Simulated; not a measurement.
# Sc_Al in AlN (P6_3mc), charge −1, part 2 of 2

How does the lattice of AlN (P6_3mc) respond to Sc_Al at charge −1, and which states lie at the filling edge? The model is a cell of 72 host atoms with 1 Al taken out and 1 Sc put in.

Plane-wave PAW DFT, r2SCAN; relaxation and single points of a defect supercell at fixed charge in a uniform background.

So far: Starting point; Geometry, r2SCAN.

**3. Single point on the relaxed structure**

Level of this step: plane-wave PAW DFT, r2SCAN; single point of a charged defect supercell on the structure relaxed with r2SCAN; PAW set soft_1.

The relaxed structure is kept and the sampling changed to a 2×2×2 shifted mesh. This run also reports how far each state near the gap is spread, and the spin density at the nuclei.

The sampling is now a 2×2×2 shifted mesh.

The input, qm1_M1.point/input.yaml:

```yaml
crystal:
  checkpoint: "../qm1_M1.relax.run"
  host: checkpoint
total_charge: -1
basis:
  ecutwfc: 500
  xc_grid: 2
hamiltonian:
  xc: r2scan
  pseudopotentials: { kind: paw, paw: { folder: soft_1 } }
kpoints:
  mp_grid: { grid: [2, 2, 2], shift: [0.5, 0.5, 0.5] }
magnetization:
  spin_polarized: true
  initial_magnetization: 1
  spin_locking: { lock_magnetization: hard }
scf:
  occupations: { method: fermi_dirac, width: 0.01 }
  max_iter: 60
output:
  forces: true
  eigenvalues: true
  charged_corrections:
    epsilon: [4.49, 4.49, 4.72]
    static_epsilon: [8.15, 8.15, 9.65]
    defect_position: [0.444444, 0.555556, 0.499602]
  eigenstates: { localisation: true }
  populations: true
  efg: {}
  band_densities: [{ bands: [v1, v1] }, { bands: [c1, c1] }]
  write_density: true
  write_potential: true
  volumetric_format: npy
checkpoint:
  read: "../qm1_M1.relax.run"
  write: "../qm1_M1.point.run"
  compress: false
  write_wavefunctions: false
  write_every: 100000
```

On the command line:

```sh
> dft run input.yaml --threads 4 --pin off --max-ram 7536MiB --backend cpu --events-out ev --progress --plain --runs-dir out
```

Numbers of over 12 decimals in the logs are rounded to 6 here.

The program printed:

```text
[...]
crystal.checkpoint: the structure is that of <dir>, a `relax` run, at its step 8: its result, under r2scan at a charge of -1 e; 72 atoms read, 0 with a starting moment; crystal.structure_sha256 for this input is
[...]
Crystal: 72 atoms, lattice volume = 748.907 Å³
Basis set: ecut = 500 eV, 18913 PW (Γ), exchange–correlation on 144×144×150 points (8 copies of the dense FFT grid, shifted against one another)
Bands: 221, of which v1, the nominal top of the filled ones, is band 149 counted from 1 (148 counted from 0)
Symmetry: 1 space group operations
[...]
k-points: 4 of 8 (time reversal used)
[...]
Stability of the state it starts from, as read at its close in the collinear treatment: not read, because the mixer in use, unlike msr1, does not test its closes by its own steps (another_mixer); its run was given moments
Starting moments: Σ|m| = 1 μB on 72 of 72 sites; this step starts from the density that it was given
[...]
SCF iter  10: F=-35013.499568 eV  HF=-35013.499568 eV  |F-HF|=2.91e-11  |Δ(HF+E_count)|=   1.28e-8  Δρ=5.21e-7 (↑5.12e-7 ↓5.21e-7)  dr2=5.78e-9  dr2_τ=6.00e-11  dr2_m=1.39e-10  M=1.000 μB ∫|m|=1.073 μB  ethr=6.81e-12  ⟨swp⟩=6.0  Hψ=6571  notcnv=0
SCF 1 converged in 10 iterations: F = -35013.499568 eV  dr2 = 5.78e-9
[...]
this state was not tested for a lower state beside it, because the mixer in use, unlike msr1, does not test its closes by its own steps (another_mixer; see scf.mixing.algorithm and scf.lower_state_search)
SCF converged after 10 iterations
Magnetization: 1.0000 μB (149.0000 up, 148.0000 down)
Absolute magnetization: 1.0753 μB (∫|ρ↑−ρ↓|, with the PAW one-centre terms)
[...]
Per-site moments (μB) at R_I (Å): [(1.0077771102574696e-5, 0.776421), (0.000545889, 0.763246), (0.000872828, 0.776984), [... 69 left out ...]
Free energy (F): -35013.499568 eV
[...]
Internal energy: -35013.499568 eV  (E = F + TS)
E sigma→0 (E₀):  -35013.499568 eV
Fermi energy:    11.965897 (↑ 11.966684, ↓ 9.830937) eV
[...]
--- Forces (eV/Å), atoms counted from 1 ---
  atom   1  Al     0.02919616    -0.01597057    -0.03119258
  atom   2  Al    -0.02082591     0.00049233    -0.01204096
  [... 6 atoms left out ...]
  atom   9  Al     0.02620019    -0.02366905    -0.03676519
  [... 1 atom left out ...]
  atom  11  N      0.03175464    -0.03028675     0.02538071
  [... 22 atoms left out ...]
  atom  34  Sc     0.02623098     0.03379029    -0.01159570
  atom  35  N      0.01351029    -0.02606970     0.03991663
  atom  36  N     -0.04559389     0.02791789     0.02314692
  atom  37  Al     0.04272295    -0.01225316    -0.02855769
  [... 2 atoms left out ...]
  atom  40  N     -0.04097217     0.00993930     0.01034079
  [... 2 atoms left out ...]
  atom  43  N      0.02068135    -0.02872739    -0.00370339
  [... 14 atoms left out ...]
  atom  58  Al    -0.04072840     0.02465905    -0.00154668
  [... 7 atoms left out ...]
  atom  66  Al    -0.00228514    -0.03022270    -0.00775893
  [... 6 atoms left out ...]
  max |Σ_I F_I| component: 9.10e-3 eV/Å
--- PAW observables at the nuclei: V_zz in 10²¹ V/m², potentials from the cell's mean, atoms counted from 1 ---
  [... 16 lines on atoms farther from the defect left out ...]
  atom   9  Al V_zz =    +0.370670   η = 0.5650   by run symmetry: allowed
            electrostatic potential = -1231.010402 V   contact ρ = 10108.199097 e/Å³   contact ρ_s (e/Å³): all electrons +0.003626, valence +0.003729
  [... 2 lines on atoms farther from the defect left out ...]
  atom  11  N  V_zz =    -1.886241   η = 0.0432   by run symmetry: allowed
[...]
atom  34  Sc V_zz =    +3.569351   η = 0.8613   by run symmetry: allowed
[...]
atom  35  N  V_zz =    -2.331225   η = 0.3146   by run symmetry: allowed
[...]
atom  36  N  V_zz =    +0.312303   η = 0.2124   by run symmetry: allowed
[...]
atom  37  Al V_zz =    -0.972327   η = 0.4099   by run symmetry: allowed
[...]
atom  40  N  V_zz =    -1.624116   η = 0.4376   by run symmetry: allowed
[...]
atom  43  N  V_zz =    -2.295299   η = 0.3248   by run symmetry: allowed
[...]
atom  58  Al V_zz =    +0.835524   η = 0.8088   by run symmetry: allowed
[...]
atom  66  Al V_zz =    +0.822449   η = 0.9306   by run symmetry: allowed
[...]
F Makov-Payne    = n/a  (the rows are of the electrons' constant alone; dft place-levels tells what screens the charge)
[...]
--- Band table (eV; the first three rows and the last of 8) ---
[...]
[... further k-points left out ...]
--- Löwdin populations: 72 sites ---
  site symbol       q [e]    m [muB]
     0     Al      1.8702     0.0004
     1     Al      1.8919     0.0075
  [... 6 atoms left out ...]
     8     Al      1.8897     0.0023
  [... 1 atom left out ...]
    10      N      6.0633     0.0268
  [... 22 atoms left out ...]
    33     Sc     10.0264     0.3538
    34      N      6.0203     0.0132
    35      N      6.0645    -0.0007
    36     Al      1.8883     0.0040
  [... 2 atoms left out ...]
    39      N      6.0298     0.0064
  [... 2 atoms left out ...]
    42      N      6.0215     0.0139
  [... 14 atoms left out ...]
    57     Al      1.9772     0.1377
  [... 7 atoms left out ...]
    65     Al      1.9771     0.1379
  [... 6 atoms left out ...]
  spilling = 0.008507 (of n_electrons = 297.000000)
--- Band densities, each state counted as filled ---
  window                                       electrons  max residual (eV)  cut levels
  bands: [v1, v1]                    1.000000 + 1.000000             3.7e-4           0
  bands: [c1, c1]                    1.000000 + 1.000000             3.5e-4           0
```

The job ended after 4.1 min (4 threads of Intel Xeon Platinum 8259CL at 2.50GHz (Skylake/Cascade Lake), shared host; peak memory 4.7 GiB).

Reading the cycles: dr2 is the Hartree energy of the density residual (eV), the measure of convergence; HF is the Harris–Foulkes estimate of the energy, which meets the free energy F at convergence.

Under r2SCAN at a 2×2×2 shifted mesh the largest force component on this structure is 0.06 eV/Å.

States next to the filling edge at the first k-point, on the run's own zero (eigenstates.tsv). The participation number counts the atoms that a state is spread over, of 72; bands count from 0.

```
spin  band  energy (eV)  occupation  participation  largest share on  share
down   142        6.630        1.00           39.5               N19   0.06
down   143        6.674        1.00           40.2               N67   0.04
down   144        6.731        1.00           28.1               N43   0.10
down   145        6.806        1.00           30.8               N11   0.10
down   146        6.976        1.00           16.2               N11   0.12
down   147        7.109        1.00            8.0               N35   0.27
down   148       12.625        0.00            9.2              Sc34   0.31
down   149       12.718        0.00            8.6              Sc34   0.32
down   150       12.910        0.00            7.0              Sc34   0.36
down   151       13.011        0.00           19.7              Sc34   0.20
down   152       13.052        0.00            7.7              Sc34   0.35
  up   143        6.657        1.00           39.3               N40   0.05
  up   144        6.715        1.00           29.6               N43   0.10
  up   145        6.793        1.00           31.2               N11   0.10
  up   146        6.952        1.00           17.3               N40   0.11
  up   147        7.081        1.00            8.2               N35   0.26
  up   148       11.378        1.00            7.3              Sc34   0.31
  up   149       12.561        0.00            6.8              Sc34   0.36
  up   150       12.748        0.00            4.9              Sc34   0.44
  up   151       12.864        0.00            9.6              Sc34   0.31
  up   152       12.978        0.00            7.1              Sc34   0.36
  up   153       13.089        0.00           56.5              Sc34   0.06
```

Under r2SCAN at the first k-point of a 2×2×2 shifted mesh, the highest filled state is spin up, spread over 7 of 72 atoms, and the lowest empty one, 1.18 eV above it, is spin up, spread over 7 of 72 atoms.

Löwdin populations of the atoms near the centre, and their excess over far atoms of the same element, which can also hold differences between inequivalent host sites (the log counts sites from 0):

```
atom  distance from the centre (Å)  electrons  excess
Sc34                          0.12     10.026       -
 N11                          2.04      6.063  -0.014
 N40                          2.08      6.030  -0.048
 N35                          2.10      6.020  -0.057
 N43                          2.11      6.021  -0.056
Al66                          3.04      1.977   0.106
Al58                          3.04      1.977   0.106
 N36                          3.06      6.064  -0.013
```

The largest moments in the atoms' spheres: Sc34 0.16, N67 0.03, N72 0.02, N64 0.02, N43 0.01, N35 0.01 μB.

Contact couplings A = (2/3) μ0 ge μB gN μN ρs / (2S h), for each element's most abundant magnetic isotope:

```
atom  isotope  distance from the centre (Å)  contact spin density (e/Å³)  A (MHz)
Sc34     45Sc                          0.12                        0.372     60.0
 N67      14N                          3.70                        0.605     29.0
Al53     27Al                          5.35                        0.166     28.7
Al61     27Al                          5.35                        0.164     28.4
Al13     27Al                          3.11                        0.147     25.4
Al58     27Al                          3.04                        0.143     24.6
Al66     27Al                          3.04                        0.137     23.6
 N72      14N                          3.69                        0.374     17.9
Al18     27Al                          5.37                        0.103     17.8
 N64      14N                          3.68                        0.368     17.6
```

Spin density in the ac plane at fractional y = 0.556, through the centre, with atoms of Al and N and Sc within 0.45 Å of it.

Values in e/Å³, 13 rows by 16 columns, each cell a mean:
```
0.00 0.00 0.00 0.00 0.00 0.00 0.00 0.00 0.00 0.00 0.00 0.00 0.00 0.00 0.00 0.00
0.00 0.00 0.00 0.00 0.00 0.00 0.00 0.00 0.00 0.00 0.00 0.00 0.00 0.00 0.00 0.00
0.00 0.00 0.00 0.00 0.00 0.00 0.00 0.00 0.00 0.00 0.00 0.00 0.00 0.00 0.01 0.00
0.00 0.00 0.00 0.00 0.00 0.00 0.01 0.01 0.01 0.00 0.00 0.01 0.01 0.01 0.00 0.00
0.00 0.00 0.00 0.00 0.00 0.00 0.00 0.00 0.00 0.02 0.01 0.01 0.03 0.00 0.00 0.00
0.00 0.00 0.00 0.00 0.00 0.00 0.01 0.02 0.03 0.06 0.06 0.02 0.00 0.00 0.00 0.00
0.00 0.00 0.00 0.00 0.00 0.01 0.13 0.13 0.03 0.03 0.03 0.01 0.00 0.00 0.00 0.00
0.00 0.00 0.00 0.00 0.00 0.00 0.02 0.02 0.01 0.00 0.00 0.00 0.00 0.00 0.00 0.00
0.00 0.00 0.00 0.00 0.00 0.00 0.00 0.00 0.00 0.00 0.00 0.00 0.00 0.00 0.00 0.00
0.00 0.00 0.00 0.00 0.00 0.00 0.00 0.00 0.00 0.00 0.00 0.00 0.00 0.00 0.00 0.00
0.00 0.00 0.00 0.00 0.00 0.00 0.00 0.00 0.00 0.00 0.00 0.00 0.00 0.00 0.00 0.00
0.00 0.00 0.00 0.00 0.00 0.00 0.00 0.00 0.00 0.00 0.00 0.00 0.00 0.00 0.00 0.00
0.00 0.00 0.00 0.00 0.00 0.00 0.00 0.00 0.00 0.00 0.00 0.00 0.00 0.00 0.00 0.00
```
Columns run along a (9.3 Å), rows up along c (10.0 Å). Atoms in or near the plane, at fractional coordinates: Al at (0.11, 0.50), N at (0.11, 0.19), Al at (0.11, 0.00), N at (0.11, 0.69), Sc at (0.46, 0.50), N at (0.44, 0.19), Al at (0.44, 0.00), N at (0.44, 0.71), Al at (0.77, 0.50), N at (0.78, 0.19), Al at (0.78, 0.00), N at (0.78, 0.69).

Valence density in the ac plane at fractional y = 0.556, through the centre, with atoms of Al and N and Sc within 0.45 Å of it. It is the smooth field of the valence electrons, not physical close to the nuclei.

Ten steps, logarithmic in the rise over the least value, from '_' (0.0 e/Å³) to '@' (7.5 e/Å³), each cell a mean:
```
--::____..--====----..____::--====--::..__..::--====
--::....::----==----::....::--====--::......::--====
::........::::--::::........::----::::......::::----
................................::..............::::
..::::--::::......::--====--::......::------::......
--==++**++--::..::==**##**++--::..::==++**++==--....
==**##%%##==--::--++##%%%%**==::::--++##%%##++--::::
==**%%%%##++::..::==##%%##**--::..--++##%%##++--::::
--++**##**--::....--++**++==::....::==**##**==::....
::--====--::..____..--====--::......::======::..____
..::::::::........::++%%%%**--....::::....::::......
::..____..::::::::==%%@@@@%%++::::::..______::------
--::____..--------==##@@@@%%++------::..__..----====
--::....::--------::==####++--------::....::----====
::........::::--::....::::::::::::::::......::::----
..............::................::..............::::
..::::::::::......::::----::........::::::::::......
--==++++++--::..::--++**++==--....::--++++++==::..::
==**##%%##==::::--==##%%##**==::::--++##%%##++--::::
==**%%%%##==::..::==##%%%%**==::::--++##%%##**--::::
--++**##++--::..::--++##**++--....::==**##**==::....
::--====--::..__..::--====--::..__..--==++==--..__..
..::::::::..........::::::::........::::::::::......
::..____..::------::..____..::----::::______::::----
```
Columns run along a (9.3 Å), rows up along c (10.0 Å). Atoms in or near the plane, at fractional coordinates: Al at (0.11, 0.50), N at (0.11, 0.19), Al at (0.11, 0.00), N at (0.11, 0.69), Sc at (0.46, 0.50), N at (0.44, 0.19), Al at (0.44, 0.00), N at (0.44, 0.71), Al at (0.77, 0.50), N at (0.78, 0.19), Al at (0.78, 0.00), N at (0.78, 0.69).

Electrostatic potential energy in the ac plane at fractional y = 0.556, through the centre, with atoms of Al and N and Sc within 0.45 Å of it. With pseudopotentials it is smooth inside the atoms' cores, unlike the true potential.

Ten even steps from '_' (-38 eV) to '@' (11 eV), each cell a mean:
```
%%**%%@@####@@@@@@####@@%%**%%@@@@%%**%%@@%%**%%@@@@
@@##****##%%@@@@@@%%******##@@@@@@@@%%******%%@@@@@@
@@@@%%%%@@@@@@@@@@@@@@%%%%@@@@@@@@@@@@%%%%%%@@@@@@@@
@@@@@@@@@@@@@@@@@@@@@@@@@@@@@@@@@@@@@@@@@@@@@@@@@@@@
@@@@@@@@@@@@%%%%%%@@@@@@@@@@@@%%%%%%@@@@@@@@@@%%%%%%
%%@@####%%@@####%%%%**==++%%%%####%%@@##**##@@%%####
%%**..__==%%%%##%%%%::____++%%####%%##::__::##%%####
@@++____--%%@@@@@@@@==..::**@@@@@@@@##::__..##@@@@@@
@@%%++==##@@@@@@@@@@%%####@@@@@@@@@@@@**==**@@@@@@@@
@@%%####%%@@@@@@@@@@%%####%%@@@@@@@@%%####%%@@@@@@@@
%%**####**%%@@@@@@%%++::..==##@@@@%%**##%%**##@@@@@@
####@@@@####@@@@@@##::____..**@@@@%%**@@@@%%**%%@@@@
##**%%@@####@@@@@@##::____..**@@@@%%**%%@@####@@@@@@
@@##****##%%@@@@@@%%**----++%%@@@@@@%%****##%%@@@@@@
@@@@%%%%@@@@@@@@@@@@%%%%%%%%@@@@@@@@@@@@%%@@@@@@@@@@
@@@@@@@@@@@@@@@@@@@@@@@@@@@@@@@@@@@@@@@@@@@@@@@@@@@@
@@@@@@@@@@@@%%%%%%@@@@@@@@@@@@%%%%@@@@@@@@@@@@%%%%%%
%%@@####%%@@####%%@@%%**##@@%%####%%@@%%##%%@@%%####
%%**....==%%%%##%%%%==__..**%%%%##%%%%--__::##%%##%%
@@++____--%%@@@@@@%%--____++@@@@%%@@##..__..##@@@@@@
@@%%++==##@@@@@@@@@@##==++%%@@@@@@@@@@++--++@@@@@@@@
@@%%####%%@@@@@@@@@@%%####%%@@@@@@@@@@%%####@@@@@@@@
%%**####**##@@@@@@##**####**%%@@@@@@##**##**##@@@@@@
####@@@@%%**@@@@@@**%%@@@@####@@@@%%**%%@@@@**%%@@@@
```
Columns run along a (9.3 Å; values clipped at the 3rd and 97th percentile), rows up along c (10.0 Å). Atoms in or near the plane, at fractional coordinates: Al at (0.11, 0.50), N at (0.11, 0.19), Al at (0.11, 0.00), N at (0.11, 0.69), Sc at (0.46, 0.50), N at (0.44, 0.19), Al at (0.44, 0.00), N at (0.44, 0.71), Al at (0.77, 0.50), N at (0.78, 0.19), Al at (0.78, 0.00), N at (0.78, 0.69).

From the caveats of place-levels on the r2SCAN run of this state at a 2×2×2 shifted mesh, each cut to its opening words:

- charge −1 (1 μB): its displacements don't fall off away from the defect: farther atoms stand 0.017 Å off the host's places
- charge −1 (1 μB): flagged: stability check not made

**4. Outcome**

```json
{
  "charge": "−1",
  "total moment": "1.00 μB, locked in the input",
  "energy gained in the first finished relaxation of this state as set up": "3.92 eV, from the randomly displaced start",
  "largest displacement from the ideal sites": "0.23 Å",
  "neighbours of Sc34": "N 2.04, N 2.05, N 2.12, N 2.14, Al 2.94, Al 2.94 Å",
  "move of Sc34 off its site": "0.12 Å",
  "highest filled state at the first k-point": "spin up, spread over 7 of 72 atoms",
  "lowest empty state at the first k-point": "1.18 eV above it, spin up, spread over 7 of 72 atoms",
  "largest contact hyperfine coupling": "60 MHz (45Sc, Sc34)"
}
```

**Reading.** At charge −1 the cell relaxes by 3.92 eV from its start (a figure that depends in part on that start) in its first finished relaxation; after the last one (r2SCAN) atoms stand up to 0.23 Å from the ideal sites; at the first k-point the highest filled state is spread over 7 of 72 atoms and the lowest empty one lies 1.18 eV above it. place-levels (r2SCAN) holds charge −1 at 1 μB, and puts (0/−1) at 5.11 eV above the valence top, with a gap of 4.88 eV. The energy fell by 3.923 eV from the randomly displaced start; against the sites as typed, N43 ends farthest off, by 0.23 Å, once the mean shift is taken out. Against a neutral run at the same places, place-levels reads the difference in charge as narrow (1.19 Å where it is widest against the cell, wide from 1.40 Å); the carrier so read can be that of either run. Keep in mind: r2SCAN makes the gap too small and tends to spread out bound carriers.

[Logs are printed without paths, hosts, clocks, repeated set-up lines and the standing remarks that a program may print on its own settings, such as how far it seeks lower states.]

[Hosts, paths, dates, database ids (printed as entryN), source tags and the programs' standing remarks are cut or masked in the printed files.]

[A defect's name tells the site on which it was built; relaxed atoms can leave that site.]

[For some hosts the program warned that the k-mesh of the response run may be too coarse for force constants and the static dielectric constant; such warnings are not shown here.]
